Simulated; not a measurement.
# TiPd, mode at q = (0, -0.5, -0.5) of 84.8i cm⁻¹, pattern of space group no. 51: energy from the parent against largest atomic shift, fitted and tested on a withheld row

System: TiPd, mode at q = (0, -0.5, -0.5) of 84.8i cm⁻¹, pattern of space group no. 51, 2 Ti and 2 Pd in the cell. Cell as run: a = 3.132, b = 4.429, c = 4.429 Å, angles 90.0, 90.0, 90.0°, 4 atoms. From the study “What TiPd (Pm-3m) distorts into”.

Method: DFT PBEsol, scalar-relativistic, plane waves, PAW; PAW set soft_1. Settings shared by all rows: cutoff 420 eV, Methfessel-Paxton occupations, smearing width 0.2 eV. Each path keeps the symmetry of its pattern, so a lower phase may lie along a pattern not tried. A phonon run warned that its eigensolver left some bands unconverged in a pass.

Results; the value marked ? is withheld:

```csv
largest atomic shift (Å),energy from the parent (meV/atom)
0,0.00
0.04,-1.23
0.08,-4.33
0.14,-9.09
0.22,?
0.32,35.71
```

Choose a law, fit it, and give the withheld energy from the parent (largest atomic shift = 0.22 Å).

**Law.** Measured from the parent, where it is zero, the energy is expanded in even powers of the amplitude, as for a mode whose two signs are alike. In symbols, E = c2 u² + c4 u⁴ + c6 u⁶, with energy from the parent in meV/atom.

**Fit.** Least squares on 4 rows gives c2 = -789.134, c4 = 17900.5 and c6 = -66294.5.

```csv
largest atomic shift (Å),computed,fit,computed − fit
0.04,-1.23,-1.217,-0.013
0.08,-4.33,-4.335,0.005
0.14,-9.09,-9.090,0.000
0.32,35.71,35.710,0.000
```

The quadratic term is negative, so the parent is unstable along this mode; the fit's minimum lies at u = 0.16 Å, 9.58 meV/atom down.

**Prediction.** At largest atomic shift = 0.22 Å the law predicts -3.778 meV/atom. The computed value is -5.03 meV/atom, 1.252 below the prediction. The row lies between fitted rows, so this is an interpolation.

So the prediction fails: the law follows the fitted rows but not this one.

Measured cost of this study's runs, whether or not they are used above (PBEsol, TiPd, cutoff 420 eV), all on 4 threads of Arm Neoverse V1, shared host:

| run | atoms | k-mesh | q-mesh | runs | wall time |
| --- | --- | --- | --- | --- | --- |
| SCF | 2 | 6×6×6 | – | 1 | 0.55 s |
| cell relaxation | 2 | 14×14×14 | – | 1 | 7.5 s |
| cell relaxation | 2 | 16×16×16 | – | 1 | 6.2 s |
| DFPT phonons | 2 | 16×16×16 | – | 1 | 23 s |
| DFPT phonons | 2 | 16×16×16 | 4×4×4 | 3 | 11 min each |
| SCF | 2 | 16×16×16 | – | 2 | 2.1 to 2.4 s each |
| SCF | 8 | 10×10×10 | – | 6 | 21 to 25 s each |
| cell relaxation | 8 | 10×10×10 | – | 1 | 2.4 min |
| cell relaxation | 8 | 9×9×9 | – | 1 | 77 s |
| DFPT phonons | 8 | 9×9×9 | – | 1 | 25 min |
| SCF | 4 | 14×10×10 | – | 6 | 7.5 to 13 s each |

[Logs are printed without paths, hosts, clocks, repeated set-up lines and the standing remarks that a program may print on its own settings, such as how far it seeks lower states.]

[Hosts, paths, dates, database ids (printed as entryN), source tags and the programs' standing remarks are cut or masked in the printed files.]
